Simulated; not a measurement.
**The vacancy V_Si in SiC (F-43m) at charge −1**

Aim: the structure, spin and electronic states of V_Si in SiC (F-43m) with charge −1. The model is a cell of 128 host atoms with 1 Si taken out.

Main program and level: unnamed code; plane-wave PAW DFT, PBEsol; relaxation of all atoms of a supercell at fixed charge in a uniform background; PAW set soft_1.

In doubt: a hybrid run on one k-point (in some of the runs), which bears on gaps, levels and energies.

## (1) The starting structure

The cell holds 127 atoms: 63 Si and 64 C. Its edges and angles: a = 12.323 Å, b = 12.323 Å, c = 12.323 Å, α = 60.0°, β = 60.0°, γ = 60.0°. It derives from SiC (space group F-43m). Nearest the centre at fractional (0.500, 0.500, 0.500): C54 at 1.89 Å, C78 at 1.89 Å, C84 at 1.89 Å, C85 at 1.89 Å, Si77 at 3.08 Å, Si53 at 3.08 Å, Si83 at 3.08 Å, Si55 at 3.08 Å. The cell carries charge −1.

The host's dielectric constants go in as inputs: 7.06 for the electrons alone, 10.44 with the ions, computed on the host (DFPT, PBEsol).

The cell's shortest repeat is 12.3 Å.

The total moment is held at 3 μB.

## (2) Relaxation, PBEsol

Random displacements of about 0.04 Å break the site symmetry at the start, so that the relaxation can reach a distorted minimum if there is one. Forces are taken at one point at (¼, ¼, ¼). The cell holds 1 electron more than the neutral one, with a uniform background that keeps it neutral on the whole. The moment is locked at 3 μB to get this spin state; other moments, where tried, are runs of their own.

Contents of qm1_M3.relax/input.yaml:

```yaml
crystal:
  lattice:
    - [0.0, 2.1784555, 2.1784555]
    - [2.1784555, 0.0, 2.1784555]
    - [2.1784555, 2.1784555, 0.0]
  atoms:
    - { symbol: Si, position: [0.0, 0.0, 0.0] }
    - { symbol: C, position: [0.25, 0.25, 0.25] }
  supercell: [4, 4, 4]
  defects: [{ vacancy: 84 }]
total_charge: -1
basis:
  ecutwfc: 420
  xc_grid: 2
hamiltonian:
  xc: pbesol
  pseudopotentials: { kind: paw, paw: { folder: soft_1 }, xc_functional: pbe }
kpoints:
  mp_grid: { grid: [1, 1, 1], shift: [0.25, 0.25, 0.25] }
magnetization:
  spin_polarized: true
  initial_magnetization: 3
  spin_locking: { lock_magnetization: hard }
scf:
  occupations: { method: fixed }
  max_iter: 60
output:
  forces: true
  charged_corrections:
    epsilon: 7.06
    static_epsilon: 10.44
    defect_position: [0.5, 0.5, 0.5]
relax:
  f_tol: 0.015
  max_steps: 60
  random_displacement: { amplitude: 0.04, seed: 7287 }
checkpoint:
  write: "../qm1_M3.relax.run"
  compress: false
  write_wavefunctions: true
  write_every: 100000
```

Started as:

```bash
$ dft run input.yaml --threads 32 --pin off --max-ram 84787MiB --backend cuda --events-out ev --progress --plain --runs-dir out --max-vram 78GiB
```

Numbers of over 12 decimals in the logs are rounded to 6 here.

The log of the run:

```text
[... repeated set-up lines and file paths are left out, and long positions are rounded to six places ...]
Engine: dft, aarch64-unknown-linux-gnu
Pseudopotentials: kind: paw
Pseudopotential: Si, paw, valence charge 4, recommended cutoff 420 eV (normal), soft_1/Si.paw
Pseudopotential: C, paw, valence charge 4, recommended cutoff 420 eV (normal), soft_1/C.paw
Functional definition: PBEsol
  exchange = pbesol_x
  correlation = pbesol_c
[...]
Crystal: 127 atoms, lattice volume = 1323.293 Å³
Basis set: ecut = 420 eV, 25893 PW (Γ), exchange–correlation on 180×180×180 points (8 copies of the dense FFT grid, shifted against one another)
Bands: 383, of which v1, the nominal top of the filled ones, is band 255 counted from 1 (254 counted from 0)
Symmetry: 1 space group operations
k-points: 1
Non-local potential: Si, projectors of the file, l = 0: 2, l = 1: 2, l = 2: 1
Non-local potential: C, projectors of the file, l = 0: 2, l = 1: 2, l = 2: 1
PAW form: soft (Blöchl's): semilocal exchange-correlation on the pseudo side does not see the compensation charge
PAW frozen core: Si, regenerated for the run's functional, and the local potential with it (the file was generated under x = pbe(κ = 0.804, μ = 0.219515), c = pbe(β = 0.066725))
PAW frozen core: C, regenerated for the run's functional, and the local potential with it (the file was generated under x = pbe(κ = 0.804, μ = 0.219515), c = pbe(β = 0.066725))
PAW one-centre angular grid: Si, 110 points (default); XC on 64 Gauss nodes
PAW one-centre angular grid: C, 110 points (default); XC on 64 Gauss nodes
Initial density: superposition of atomic densities (chi_scale 0.1, normalization cell)
Starting moments: Σ|m| = 3 μB on 127 of 127 sites
Initial wavefunctions: pseudopotential atomic-orbital guess
[...]
Functional: x = pbesol(κ = 0.804, μ = 0.123457), c = pbesol(β = 0.046)
SCF iter   1: F=—  HF=-55059.552871 eV  |Δ(HF+E_count)|=         —  Δρ=7.29e-2 (↑7.29e-2 ↓7.25e-2)  dr2=3.41e2  dr2_m=8.43e-1  M=3.000 μB ∫|m|=3.059 μB  Hψ=2592
preconditioner: auto → Resta (q_TF=auto, 2.327 Å⁻¹)  ε∞=4.2  [insulator: Δε(μ)=1.364 eV  Ē_g=12.785 eV  n_scr=282 (ndim 8)  ℏωp=23.0 eV  f_vac=0.000  ε∞_Penn≈4.2]
spin=Collinear: Resta preconditioning applied to the charge; magnetization (m = ρ↑ − ρ↓) channel mixes plain (no charge-response kernel on spin).
SCF iter   2: F=—  HF=-54983.272051 eV  |Δ(HF+E_count)|=    7.63e1  Δρ=4.10e-2 (↑4.10e-2 ↓4.09e-2)  dr2=1.04e2  dr2_m=3.95e-1  M=3.000 μB ∫|m|=3.039 μB  Hψ=1296
[...]
SCF iter   9: F=-54950.763384 eV  HF=-54950.763385 eV  |Δ(HF+E_count)|=   3.15e-7  Δρ=3.65e-6 (↑2.64e-6 ↓3.65e-6)  dr2=4.69e-7  dr2_m=3.66e-8  M=3.000 μB ∫|m|=3.194 μB  Hψ=1947
SCF 1 converged in 9 iterations: F = -54950.763384 eV  dr2 = 4.69e-7
  greatest PAW one-centre occupation: 0.681 electrons in one spin orbital (limit 2), on the C atom at site 53 (counted from 0), in its partial waves of l = 0
relax step   1: F+E_penalty+E_count = -54950.76338438 eV  Δ(F+E_penalty+E_count) = +0.000e0 eV  max|allowed force component| = 2.109e0 eV/Å  Δτ_max = 0.0000 Å  (9 SCF iters, dr2 threshold 5.63e-6 eV, accepted)
[... the SCF cycles and remarks between the steps are left out from here to the last step ...]
relax step   2: F+E_penalty+E_count = -54953.42464086 eV  Δ(F+E_penalty+E_count) = -2.661e0 eV  max|allowed force component| = 1.109e0 eV/Å  Δτ_max = 0.1195 Å  (6 SCF iters, dr2 threshold 1.00e-4 eV, accepted)
relax step   3: F+E_penalty+E_count = -54954.25458690 eV  Δ(F+E_penalty+E_count) = -8.299e-1 eV  max|allowed force component| = 7.069e-2 eV/Å  Δτ_max = 0.0727 Å  (6 SCF iters, dr2 threshold 7.69e-5 eV, accepted)
relax step   4: F+E_penalty+E_count = -54954.25668057 eV  Δ(F+E_penalty+E_count) = -2.094e-3 eV  max|allowed force component| = 1.073e-2 eV/Å  Δτ_max = 0.0129 Å  (6 SCF iters, dr2 threshold 3.12e-7 eV, accepted)
[...]
iter 1 solved again at ethr=4.56e-12 eV; its pass at ethr=3.10e-3 eV (dr2=2.32e-8 eV) is discarded
SCF iter   1: F=—  HF=-54954.256681 eV  |Δ(HF+E_count)|=         —  Δρ=8.27e-7 (↑8.27e-7 ↓7.72e-7)  dr2=2.31e-8  dr2_m=2.43e-9  M=3.000 μB ∫|m|=3.195 μB  Hψ=2220
[...]
SCF iter   2: F=-54954.256681 eV  HF=-54954.256681 eV  |Δ(HF+E_count)|=  9.02e-10  Δρ=5.89e-7 (↑5.89e-7 ↓5.68e-7)  dr2=1.13e-8  dr2_m=1.40e-9  M=3.000 μB ∫|m|=3.195 μB  Hψ=1273
SCF 5 converged in 2 iterations: F = -54954.256681 eV  dr2 = 1.13e-8
relax step   5: F+E_penalty+E_count = -54954.25668057 eV  Δ(F+E_penalty+E_count) = -3.463e-9 eV  max|allowed force component| = 1.072e-2 eV/Å  Δτ_max = 0.0000 Å  (2 SCF iters, accepted)
[...]
NSCF: frozen V_eff on 1 k-points
the band table was solved once a step of the walk had ended and its energy, with any forces and stress, was formed, with the checks that follow a solve (5093 applications of the Hamiltonian). They found nothing against the state; [...]
SCF converged after 2 iterations
Magnetization: 3.0000 μB (256.0000 up, 253.0000 down)
Absolute magnetization: 3.2012 μB (∫|ρ↑−ρ↓|, with the PAW one-centre terms)
Spin contamination: 0.0138 ħ² per cell (⟨S²⟩ above its minimum at these occupations)
Per-site moments (μB) at R_I (Å): [(2.0306774523927976e-5, 0.777948), (-7.442013350995108e-5, 0.778756), (3.559008919325545e-5, 0.778032), [... 6 left out ...]
Free energy (F): -54954.256681 eV
Harris-Foulkes:  -54954.256681 eV  (|F-HF|=1.43e-9)
Internal energy: -54954.256681 eV  (E = F + TS)
E sigma→0 (E₀):  -54954.256681 eV
Fermi energy:    9.883457 (↑ 9.883457, ↓ 9.162228) eV
--- Per-component energies (eV) ---
  E_band       = 1725.532407
  E_kinetic    = 8488.056182
  E_local      = -6311.998977  (includes V_loc(G=0)·N_el)
  E_nonlocal   = 2884.933198
  E_hartree    = 2087.004169
  E_xc         = -6655.793812
  E_vxc        = -6901.976971  (∫ρ·V_xc dr)
  E_paw        = -37514.487852  (= ΣΔE_a)
  E_vpaw       = -607.491865  (= ΣTr[D̂ρ^β])
  E_aug_tail   = 0.003073  (compensation charges beyond the density's cutoff)
  E_ewald      = -17935.311416
  E_core_change = 3.338755  (= ΣΔE_core)
  E_smearing   = -0.000000  (= −TS)
  E_closure    = -0.000000  (closes the sum)
  E_deformation_potential = -17.884343  (in the stress; not in F)
  Σ components = -54954.256681   (vs F -54954.256681, Δ=0.00e0)
--- Forces (eV/Å), atoms counted from 1 ---
  atom   1  Si     0.00351491     0.00134097    -0.00120416
  atom   2  C     -0.00091323    -0.00076428     0.00049020
  [... 4 atoms left out ...]
  [... 121 more lines of this table ...]
  max |Σ_I F_I| component: 2.03e-5 eV/Å
--- Charged-cell corrections in eV (Makov–Payne, q = -1.000 e, ε = 10.440) ---
  F (periodic)     = -54954.256681  (uncorrected; the corrections below are reported, never added to it)
  E_corr1          = +0.181430  (monopole, q²α_M/2εL)
  F Makov-Payne    = -54954.075251  (F + E_corr1; no measured alignment; for a localised charge, not one spread in a band: unchecked)
  no potential alignment in this run, which stands beside a crystal: run the host's input off dft write-host-input, and read the two finished runs by dft place-levels (neither reads a slab, a wire or a sheet, whose cell leaves a vacuum)
--- Band table (eV) ---
  k-point 0 ↑: bands = ["-6.0889", "-5.4859", "-5.1051", "-5.1049", "-5.0776", "-4.8988", "-4.8986", "-4.8330", "-4.7113", "-4.7111", [... rest cut ...]
  k-point 0 ↓: bands = ["-6.0734", "-5.4700", "-5.0905", "-5.0903", "-5.0676", "-4.8817", "-4.8815", "-4.8069", "-4.6899", "-4.6897", [... rest cut ...]
--- Relaxed structure (5 steps of the walk, 5 accepted, 0 SCFs on fresh bases) ---
  F+E_penalty+E_count = -54954.25668057 eV   max|allowed force component| = 1.072e-2 eV/Å
  atoms:
    - { symbol: Si, position: [0.000146, 2.509622719114428e-5, 5.875081052836095e-7] }
    - { symbol: C, position: [0.062687, 0.062587, 0.062583] }
    [... 4 atoms left out ...]
  [... 121 more lines of this table ...]
```

It took 9.6 s on 1 × NVIDIA GB200 with 32 threads of Arm Neoverse V2, shared host; peak memory 2 GiB.

Step by step:

```tsv
step	energy less that of the first step (eV)	largest force component (eV/Å)
1	0.0000	2.1093
2	-2.6613	1.1093
3	-3.4912	0.0707
4	-3.4933	0.0107
5	-3.4933	0.0107
```

The atoms that moved most (Å, from the sites as typed, ahead of the random displacement, the mean shift of all atoms taken out):

```tsv
atom	dx	dy	dz	length
C85	0.099	0.099	0.099	0.171
C84	-0.094	-0.094	0.096	0.164
C78	-0.094	0.096	-0.094	0.164
C54	0.096	-0.094	-0.094	0.164
Si55	-0.011	0.004	0.011	0.016
Si90	0.004	0.011	-0.011	0.016
Si108	0.011	-0.011	0.004	0.016
Si92	-0.010	-0.007	-0.010	0.016
```

The largest force component ends at 0.0107 eV/Å, within the tolerance of 0.015 eV/Å. The energy fell by 3.49 eV, counted from the randomly displaced start.

Neighbours of the ideal centre at the end:

```tsv
atom	distance (Å)
C54	2.049
C78	2.050
C84	2.050
C85	2.060
Si55	3.064
Si61	3.065
Si53	3.065
Si90	3.065
Si83	3.066
Si79	3.066
Si77	3.066
Si108	3.066
Si114	3.066
Si92	3.068
Si86	3.068
Si116	3.069
```

## (3) A series in k-points

Contents of qm1_M3.kg/input.yaml:

```yaml
crystal:
  checkpoint: "../qm1_M3.relax.run"
  host: checkpoint
total_charge: -1
basis:
  ecutwfc: 420
  xc_grid: 2
hamiltonian:
  xc: hse06
  pseudopotentials: { kind: paw, paw: { folder: soft_1 } }
kpoints:
  mp_grid: { grid: [1, 1, 1] }
magnetization:
  spin_polarized: true
  initial_magnetization: 3
  spin_locking: { lock_magnetization: hard }
scf:
  occupations: { method: fixed }
  max_iter: 60
output:
  forces: true
  charged_corrections:
    epsilon: 7.06
    static_epsilon: 10.44
    defect_position: [0.5, 0.5, 0.5]
  eigenvalues: true
checkpoint:
  read: "../qm1_M3.relax.run"
  write: "../qm1_M3.kg.run"
  compress: false
  write_wavefunctions: false
  write_every: 100000
```

Single points on the same structure, on 1 × NVIDIA GB200 with 32 threads of Arm Neoverse V2, shared host:

```tsv
setting	threads	energy less the last (eV)	largest force (eV/Å)	SCF cycles	time	peak memory (GiB)
1x1x1 Gamma-centred	32	6.7104	0.103	22	18 s	1.9
1x1x1 shifted 0.25 0.25 0.25	32	3.2127	0.076	21	25 s	3.7
2x2x2 Gamma-centred	32	0.0611	0.123	23	96 s	11
2x2x2 shifted 0.5 0.5 0.5	32	0.0000	0.125	23	62 s	7.6
```

## (4) Outcome

```json
{
  "charge": "−1",
  "total moment": "3.00 μB, locked in the input",
  "energy gained in the first finished relaxation of this state as set up": "3.49 eV, from the randomly displaced start",
  "largest displacement from the ideal sites": "0.17 Å",
  "atoms nearest to the centre": "C 2.05, C 2.05, C 2.05, C 2.06, Si 3.06, Si 3.06, Si 3.06, Si 3.07, Si 3.07, Si 3.07, Si 3.07, Si 3.07, Si 3.07, Si 3.07 Å"
}
```

At charge −1 the cell relaxes by 3.49 eV from its start (a figure that depends in part on that start) in its first finished relaxation; after the last one (PBEsol) atoms stand up to 0.17 Å from the ideal sites. The energy fell by 3.493 eV from the randomly displaced start; against the sites as typed, C85 ends farthest off, by 0.17 Å, once the mean shift is taken out. The character of the states at the filling edge was not obtained, because no run with that analysis finished for this charge. Keep in mind: one k-point off the zone centre stands for the whole zone; PBEsol makes the gap too small and tends to spread out bound carriers.

[Logs are printed without paths, hosts, clocks, repeated set-up lines and the standing remarks that a program may print on its own settings, such as how far it seeks lower states.]

[Hosts, paths, dates, database ids (printed as entryN), source tags and the programs' standing remarks are cut or masked in the printed files.]

[A defect's name tells the site on which it was built; relaxed atoms can leave that site.]

[For some hosts the program warned that the k-mesh of the response run may be too coarse for force constants and the static dielectric constant; such warnings are not shown here.]
